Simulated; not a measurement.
# Monolayer SrBi2O4: surface electronic structure, part 2 of 2

How far below the vacuum do the levels of monolayer SrBi2O4 lie, and where along the normal do they sit? Spin–orbit coupling is left out of the bands unless a step names it.

DFT, LDA, plane-wave PAW, default files, scalar-relativistic.

So far, gap on the k-mesh (eV): step 2 (the crystal that the slab is cut from) 2.58.

## 4. Bands by layer (continued)

Sums over each group's atoms; a table of it gives point samples, which can step over narrow peaks. Table of DOS of the group by E, zero at the valence-band maximum; 7 of 20 lines; values in states/eV:

```csv
E (eV),layer 2: O 2p,inner group: O 2p,layer 1: O 2p,other layers: O 2p,layer 1: Bi 6p,other layers: Bi 6p,layer 1: Bi 6s
-22,0.00331,0.00331,0.00162,0.00162,0.00367,0.00367,5.4e-4
-20,0,0,0,0,0,0,0
-18,0.0186,0.0186,0.0123,0.0123,0.213,0.213,0.407
-16,0.00947,0.00947,0.0143,0.0143,0.345,0.345,0.0800
-14,0.0315,0.0315,0.00164,0.00164,0.00432,0.00432,0.00315
-12,0,0,0,0,0,0,0
-10,3.7e-5,3.7e-5,1.6e-4,1.6e-4,1.5e-5,1.5e-5,5.2e-4
-8,0.00744,0.00744,0.00463,0.00463,0.00569,0.00569,0.0533
-6,0,0,0,0,0,0,0
-4,0.311,0.311,1.03,1.03,0.577,0.577,0.0418
-2,2.03,2.03,1.79,1.79,0.653,0.653,0.0886
0,1.37,1.37,1.29,1.29,0.209,0.209,0.201
2,0,0,0,0,0,0,0
4,0.344,0.344,0.488,0.488,2.05,2.05,0.176
6,0.0941,0.0941,0.230,0.230,0.915,0.915,0.0322
```

Simulated valence spectra by photon energy, shown to 13 eV, since a deeper line would dwarf them at some energies; the 100 % can be that line's tail at the edge; this run's widths, added to any smearing of the DOS itself: Gaussian 0.45 eV, Lorentzian 0.05 eV plus 0.08 an eV of depth. Intensity against binding energy, zero at the valence-band maximum; values in % of the maximum within 13 eV:

```csv
binding energy (eV),21.2 eV,150 eV,600 eV,1486.7 eV,5414.7 eV
-1.0,1.38,1.62,1.68,1.86,2.72
-0.5,3.80,4.01,2.91,2.50,3.83
0.0,45.1,44.6,22.9,12.1,21.7
0.5,95.8,95.2,46.5,21.0,34.2
1.0,98.4,98.5,47.1,19.8,28.1
1.5,77.4,76.8,38.9,18.5,28.2
2.0,58.1,55.7,31.1,17.7,30.3
2.5,52.3,48.6,28.7,18.2,32.9
3.0,40.8,36.9,23.0,16.1,30.5
3.5,39.7,35.5,23.4,17.1,33.0
4.0,26.1,23.0,16.3,13.1,25.4
4.5,21.2,18.6,13.7,11.5,22.4
5.0,10.4,9.56,7.89,7.41,13.4
5.5,4.44,4.61,5.28,5.66,9.49
6.0,2.06,2.84,4.97,5.68,9.32
6.5,1.89,3.26,7.03,7.76,13.7
7.0,2.76,5.15,11.9,12.4,23.8
7.5,3.91,7.27,16.9,17.2,34.2
8.0,3.76,6.97,16.1,16.7,32.8
8.5,5.27,9.23,20.8,21.4,43.3
9.0,7.33,12.1,27.0,27.9,58.3
9.5,6.92,11.6,26.4,27.5,56.2
10.0,3.07,6.31,16.4,17.9,31.3
10.5,1.31,4.16,13.2,14.9,21.5
11.0,0.732,3.94,14.7,16.4,20.8
11.5,-,4.57,19.3,21.1,24.6
12.0,-,6.24,29.6,31.2,34.1
12.5,-,10.2,54.5,55.5,57.3
```

Maxima picked by a test of local sharpness, so broad peaks and shoulders can be missing; peaks within 0.45 eV of a curve's cut are left out. Valence peaks, by row:

```csv
photon energy (eV),binding energy (eV),height (% of the maximum within 13 eV),main shell,its share (%)
21.2,9.217,7.893,O 2p,62.51
21.2,3.267,42.67,O 2p,76.97
21.2,0.8675,100,O 2p,92.63
150,21.42,76.01,Bi 5d,94.08
150,15.82,48.04,O 2s,89.05
150,13.57,23,Sr 4p,45.32
150,9.217,12.95,O 2s,41.65
150,7.617,7.362,O 2s,51.55
150,3.267,38.18,O 2p,91.79
150,0.8675,100,O 2p,97.51
600,21.42,278.1,Bi 5d,96.66
600,15.82,117.1,O 2s,74.11
600,13.52,138.1,Sr 4p,80.96
600,9.267,28.84,Bi 6s,38.85
600,7.617,17.1,O 2s,44.66
600,3.317,24.6,O 2p,52.76
600,0.8675,47.7,O 2p,77.34
1487,21.42,641.4,Bi 5d,99.09
1487,15.87,96.58,O 2s,50.66
1487,13.52,137.7,Sr 4p,82.94
1487,9.267,29.83,Bi 6s,53.69
1487,7.617,17.48,Bi 6s,46.57
1487,3.317,17.68,Bi 6p,45.28
1487,2.417,18.38,Bi 6p,39.09
1487,0.4675,21.02,O 2p,31.21
5415,21.42,960.2,Bi 5d,99.48
5415,15.97,100.5,Bi 5d,41.72
5415,13.52,136.2,Sr 4p,79.69
5415,9.217,62.49,Bi 6s,77.37
5415,7.617,34.71,Bi 6s,70.62
5415,3.367,34.14,Bi 6p,70.07
5415,2.467,33.04,Bi 6p,65.58
5415,0.3675,35.22,Bi 6s,47.67
```

From the valence-band maximum. The planar mean, electrostatic potential by z:

```csv
z (Å),"planar mean, electrostatic potential (eV)"
0.0,4.92
0.5,4.92
1.0,4.92
1.5,4.92
2.0,4.92
2.5,4.92
3.0,4.92
3.5,4.92
4.0,4.92
4.5,4.91
5.0,4.88
5.5,4.76
6.0,4.28
6.5,2.34
7.0,-3.87
7.5,-13.1
8.0,-14.8
8.5,-4.81
9.0,0.194
9.5,0.679
10.0,-4.44
10.5,-9.54
11.0,-9.64
11.5,-6.58
12.0,-0.0692
12.5,0.599
13.0,-2.62
13.5,-12.5
14.0,-15.2
14.5,-6.06
15.0,1.13
15.5,3.97
16.0,4.69
16.5,4.87
17.0,4.91
17.5,4.92
18.0,4.92
18.5,4.92
19.0,4.92
19.5,4.92
20.0,4.92
20.5,4.92
21.0,4.92
```

Shapes are the site's partial DOS without matrix elements, which overweights lines from ligand s bands. Table of intensity by emission energy less the core level's binding energy, zero at the valence-band maximum; read off at these points; values in % of the unpolarised maximum:

```csv
emission energy less the core level's binding energy (eV),O K,"O K, E along x","O K, E along y","O K, E along z"
-23.0,0.178,0.160,0.173,0.201
-22.0,0.389,0.347,0.376,0.443
-21.0,0.408,0.401,0.396,0.425
-20.0,0.225,0.226,0.219,0.230
-19.0,0.202,0.201,0.196,0.209
-18.0,0.302,0.309,0.288,0.309
-17.0,0.388,0.467,0.372,0.324
-16.0,0.442,0.501,0.454,0.371
-15.0,0.463,0.494,0.446,0.450
-14.0,0.995,1.04,0.897,1.05
-13.0,1.05,0.929,0.835,1.40
-12.0,0.570,0.569,0.526,0.614
-11.0,0.738,0.822,0.776,0.616
-10.0,2.39,2.83,2.72,1.64
-9.0,4.99,5.74,5.68,3.54
-8.0,2.68,3.19,2.16,2.70
-7.0,2.02,1.98,1.56,2.52
-6.0,2.17,3.10,1.80,1.59
-5.0,9.22,16.9,7.18,3.63
-4.0,22.3,17.7,30.9,18.2
-3.0,37.0,28.3,33.3,49.6
-2.0,57.0,47.0,54.5,69.4
-1.4,82.2,77.9,74.1,94.7
-1.0,98.2,109,98.9,86.7
-0.8,99.9,117,102,81.3
-0.7,99.1,117,101,78.8
0.0,46.9,53.3,50.1,37.1
1.0,2.67,2.85,2.71,2.45
```

Shapes are the site's partial DOS without matrix elements, which overweights lines from ligand s bands. Emission peaks, by row:

```csv
line,energy (eV),height (%)
O K,-9.217,5.263
O K,-0.8175,100
"O K, E along x",-9.217,6.071
"O K, E along x",-4.517,23.47
"O K, E along x",-0.7175,117.7
"O K, E along y",-9.217,6.114
"O K, E along y",-3.467,36.57
"O K, E along y",-0.8175,101.6
"O K, E along z",-2.367,68.41
"O K, E along z",-1.367,94.92
```

Recipe: projected DOS times atomic cross section and asymmetry factor (linear light, 0° from the polarisation), occupied states only, Fermi edge at 20 K, a Lorentzian width of 0.05 eV growing by 0.08 eV per eV of binding energy, and a resolution of 0.45 eV. Each atom is damped by exp[−depth/(λ cos θ)], θ = 0° from the normal, λ from the universal curve. Curves are cut 10 eV under the photon energy, above any shell that the free atom's threshold puts out of reach, or at the lower edge of the window: 11.2 eV at 21.2 eV, 23.6 eV at 150 eV, 23.6 eV at 600 eV, 23.6 eV at 1486.7 eV and 23.6 eV at 5414.7 eV. A star in tables and legends marks shells that hold the states left over by the projection (0.8 % of the filled ones), a stand-in for orbitals that the files don't project on. Matrix elements of the solid and inelastic losses aren't modelled, nor non-dipole terms, which matter above 3 keV.

Share of each shell in the spectrum's area (%), by photon energy:

```csv
shell,21.2 eV,150 eV,600 eV,1486.7 eV,5414.7 eV
Bi 6s,2.4,0.8,2.5,2.4,5.0
Bi 6p,11.3,0.3,1.2,1.5,3.2
Bi 5d,0.0,29.5,49.2,75.6,80.1
O 2s,0.0,25.7,23.1,8.5,4.0
O 2p,84.5,40.0,6.7,0.8,0.1
Sr 4p,0.0,3.5,16.7,11.1,7.4
Sr 4d*,1.7,0.2,0.4,0.1,0.0
```

Regions along c: top from 12.4 to 18.2 Å, middle from 9.2 to 12.4 Å. The top region's edge passes close to a layer, so the weights are only a guide.

States with weight above 0.08 nearest the zero at X of the zone, within the window kept, -5.2 to 6.8 eV (levels that the program groups as degenerate share a row):

```csv
E (eV),"weight, total","weight, top","weight, middle"
-2.77,2.00,0.66,0.68
-2.38,2.00,0.80,0.40
-2.14,2.00,0.44,1.11
-1.52,2.00,0.68,0.63
-1.13,2.00,0.31,1.39
-0.95,2.00,0.61,0.79
-0.70,2.00,0.72,0.56
-0.46,2.00,0.50,0.99
-0.31,2.00,0.74,0.51
-0.25,2.00,0.71,0.58
```

States with weight above 0.08 nearest the zero at Γ of the zone, within the window kept, -5.2 to 6.8 eV (levels that the program groups as degenerate share a row):

```csv
E (eV),"weight, total","weight, top","weight, middle"
-1.24,1.00,0.12,0.77
-1.22,1.00,0.35,0.29
-1.08,1.00,0.29,0.42
-0.98,1.00,0.23,0.54
-0.64,1.00,0.35,0.31
-0.62,1.00,0.30,0.40
-0.49,1.00,0.33,0.35
-0.37,1.00,0.14,0.71
-0.26,1.00,0.35,0.30
-0.01,1.00,0.28,0.44
```

States with weight above 0.08 nearest the zero at Y of the zone, within the window kept, -5.2 to 6.8 eV (levels that the program groups as degenerate share a row):

```csv
E (eV),"weight, total","weight, top","weight, middle"
-1.38,1.00,0.36,0.28
-1.02,1.00,0.26,0.49
-1.01,1.00,0.26,0.49
-0.92,1.00,0.11,0.77
-0.82,1.00,0.22,0.56
-0.58,1.00,0.42,0.16
-0.53,1.00,0.19,0.62
-0.53,1.00,0.33,0.35
-0.11,1.00,0.33,0.34
-0.09,1.00,0.35,0.30
```

States with weight above 0.08 nearest the zero at S of the zone, within the window kept, -5.2 to 6.8 eV (levels that the program groups as degenerate share a row):

```csv
E (eV),"weight, total","weight, top","weight, middle"
-2.51,2.00,0.77,0.45
-2.34,2.00,0.82,0.36
-2.19,2.00,0.74,0.52
-1.91,2.00,0.80,0.41
-1.39,2.00,0.67,0.65
-1.17,2.00,0.66,0.68
-1.00,2.00,0.45,1.10
-0.75,2.00,0.51,0.99
-0.36,2.00,0.61,0.77
-0.29,2.00,0.70,0.60
```

The largest force component on a free atom is 0.133 eV/Å. The relaxation held a dispersion term that this run leaves out, so the two needn't agree; the term doesn't enter the levels.

## 5. Other settings

This step: DFT, LDA, plane-wave PAW, default files, scalar-relativistic; changed: scf.n_extra_bands = 32, scf.occupations.method = "tetrahedron_uncorrected".

Some settings are changed to see whether the read-outs move.

input.yaml

```yaml
crystal:
  lattice:
    - [4.2253263388, 0.0, 0.0]
    - [0.0, 5.6197249895, 0.0]
    - [0.0, 0.0, 21.6372254022]
  atoms:
    - { symbol: Bi, position: [0.0, 0.6299503296, 0.6577166579] }
    - { symbol: O, position: [0.0, 0.9949112034, 0.6356458514] }
    - { symbol: O, position: [0.5, 0.7346260605, 0.6370058522] }
    - { symbol: Bi, position: [0.5, 0.1243632892, 0.6253343897] }
    - { symbol: O, position: [0.0, 0.4655682876, 0.5738013047] }
    - { symbol: O, position: [0.5, 0.083566892, 0.5330618286] }
    - { symbol: Sr, position: [0.5, 0.6541652387, 0.5177204988] }
    - { symbol: Sr, position: [0.0, 0.1922223456, 0.4822795012] }
    - { symbol: O, position: [0.0, 0.7628206923, 0.4669381714] }
    - { symbol: O, position: [0.5, 0.3808192967, 0.4261986953] }
    - { symbol: Bi, position: [0.0, 0.7220242951, 0.3746656103] }
    - { symbol: O, position: [0.0, 0.1117615238, 0.3629941478] }
    - { symbol: O, position: [0.5, 0.8514763809, 0.3643541486] }
    - { symbol: Bi, position: [0.5, 0.2164372547, 0.3422833421] }
kpoints:
  mp_grid: { grid: [6, 6, 1] }
scf:
  occupations: { method: tetrahedron_uncorrected }
  n_extra_bands: 32
hamiltonian:
  xc: lda
  pseudopotentials: { kind: paw }
output:
  forces: true
  write_potential: true
  volumetric_format: []
  dos:
    projected: true
    de: 0.05
    e_range: [-30, 12]
    method: { smearing: { sigma: 0.12, scheme: gaussian } }
```

On the command line:

```sh
dft run input.yaml --threads 4 --pin off --max-ram 14336MiB --backend cpu --events-out ev --progress --plain --runs-dir out
```

Run time: 15 s. Hardware: 4 threads of Arm Neoverse V1, shared host; peak memory 1.6 GiB; 59 s of CPU time.

This step gave:

```yaml
fermi_energy: 1.081 eV
```

Maxima picked by a test of local sharpness, so broad peaks and shoulders can be missing; peaks within 0.45 eV of a curve's cut are left out. Valence peaks, by row:

```csv
photon energy (eV),binding energy (eV),height (% of the maximum within 13 eV),main shell,its share (%)
21.2,9.25,7.677,O 2p,66.18
21.2,3.3,41.03,O 2p,82.82
21.2,0.9,100,O 2p,94.03
100,21.4,148.6,Bi 5d,98.24
100,15.85,30.17,O 2s,73.71
100,13.6,14.65,Sr 4p,37.54
100,9.25,10.27,O 2p,53.51
100,3.3,38.98,O 2p,92.97
100,0.9,100,O 2p,97.93
600,21.4,398.8,Bi 5d,97.9
600,15.85,110.8,O 2s,67.76
600,13.55,133.4,Sr 4p,80.26
600,9.25,28.33,Bi 6s,37.22
600,7.6,16.91,O 2s,39.81
600,3.3,29.65,O 2p,57.28
600,0.9,58.83,O 2p,80.19
1487,21.4,697.2,Bi 5d,99.24
1487,15.9,92.55,O 2s,45.56
1487,13.55,133.2,Sr 4p,82.33
1487,9.25,28.39,Bi 6s,51.45
1487,7.6,16.82,Bi 6s,44.46
1487,3.35,19.19,Bi 6p,41.9
1487,2.45,20.38,Bi 6p,35.62
1487,0.45,24.55,O 2p,41.81
8048,21.4,936.3,Bi 5d,99.53
8048,16,93.42,Bi 5d,45.04
8048,13.55,131.7,Sr 4p,79.6
8048,9.25,72.4,Bi 6s,81.38
8048,7.6,40.01,Bi 6s,75.4
8048,3.35,38.87,Bi 6p,72.51
8048,2.45,37.44,Bi 6p,68
8048,0.35,41.21,Bi 6s,50.15
```

Spectra as before, but with a recipe of its own (widths, and in some runs the light), which changes peak heights and what is resolved: Gaussian 0.35 eV, Lorentzian 0.1 eV plus 0.08 times the binding energy, unpolarised light, analyser at 60°, emission 0° from the normal, Fermi edge at 77 K; some photon energies differ too.

Side by side:

```csv
quantity,this run,base run,difference
"ionisation potential, upper face (eV)",4.9233,4.9234,-1.0e-4
gap on the k-mesh (eV),3.2444,3.2444,-6.9e-6
```

The ionisation potential, upper vacuum level less the lowest empty level (Kohn–Sham affinity) and gap on the k-mesh move by 0.00 eV at most against the base run, and the converged energy is the same to the last digits.

## 6. Summary of results

```json
{
  "ionisation potential": "4.92 eV",
  "electron affinity (Kohn–Sham)": "1.68 eV"
}
```

What this shows: The valence top of monolayer SrBi2O4 lies 4.92 eV below the vacuum and the lowest empty level 1.68 eV. The gap on the path is indirect, from a point between X and Γ to a point between Y and S. The scalar-relativistic gap is 0.67 eV wider than in the crystal as given, the usual direction, since the bands that disperse along the stacking narrow in few sheets; relaxation of the sheet may add to it. At 21.2 eV the valence spectrum has its highest listed peaks within 10.8 eV at 0.9 eV (O 2p) and 3.3 eV (O 2p). At 1486.7 eV the valence spectrum has its highest listed peak within 13 eV at 9.3 eV (Bi 6s), and the deeper Bi 5d line at 21.4 eV is higher still (without the spin–orbit splitting that a measurement shows). The shell named is the one with most of the intensity, cross sections included, not always the one with most states there. The structure comes from a computed Materials Project entry, not from a measurement. Semilocal functionals put filled localised shells such as Bi 5d too near the top of the filled states. Spin–orbit coupling is left out, which matters for the heavy atoms here. The affinity uses the Kohn–Sham gap, which is too small, so the true affinity is lower and the true ionisation potential usually higher.

[Logs are printed without paths, hosts, clocks, repeated set-up lines and the standing remarks that a program may print on its own settings, such as how far it seeks lower states.]

[Hosts, paths, dates, database ids (printed as entryN), source tags and the programs' standing remarks are cut or masked in the printed files.]

[Maps of the electrostatic potential energy from the program leave out the sawtooth potential of an applied field or a dipole correction, so their vacuum need not be flat; work functions include it.]
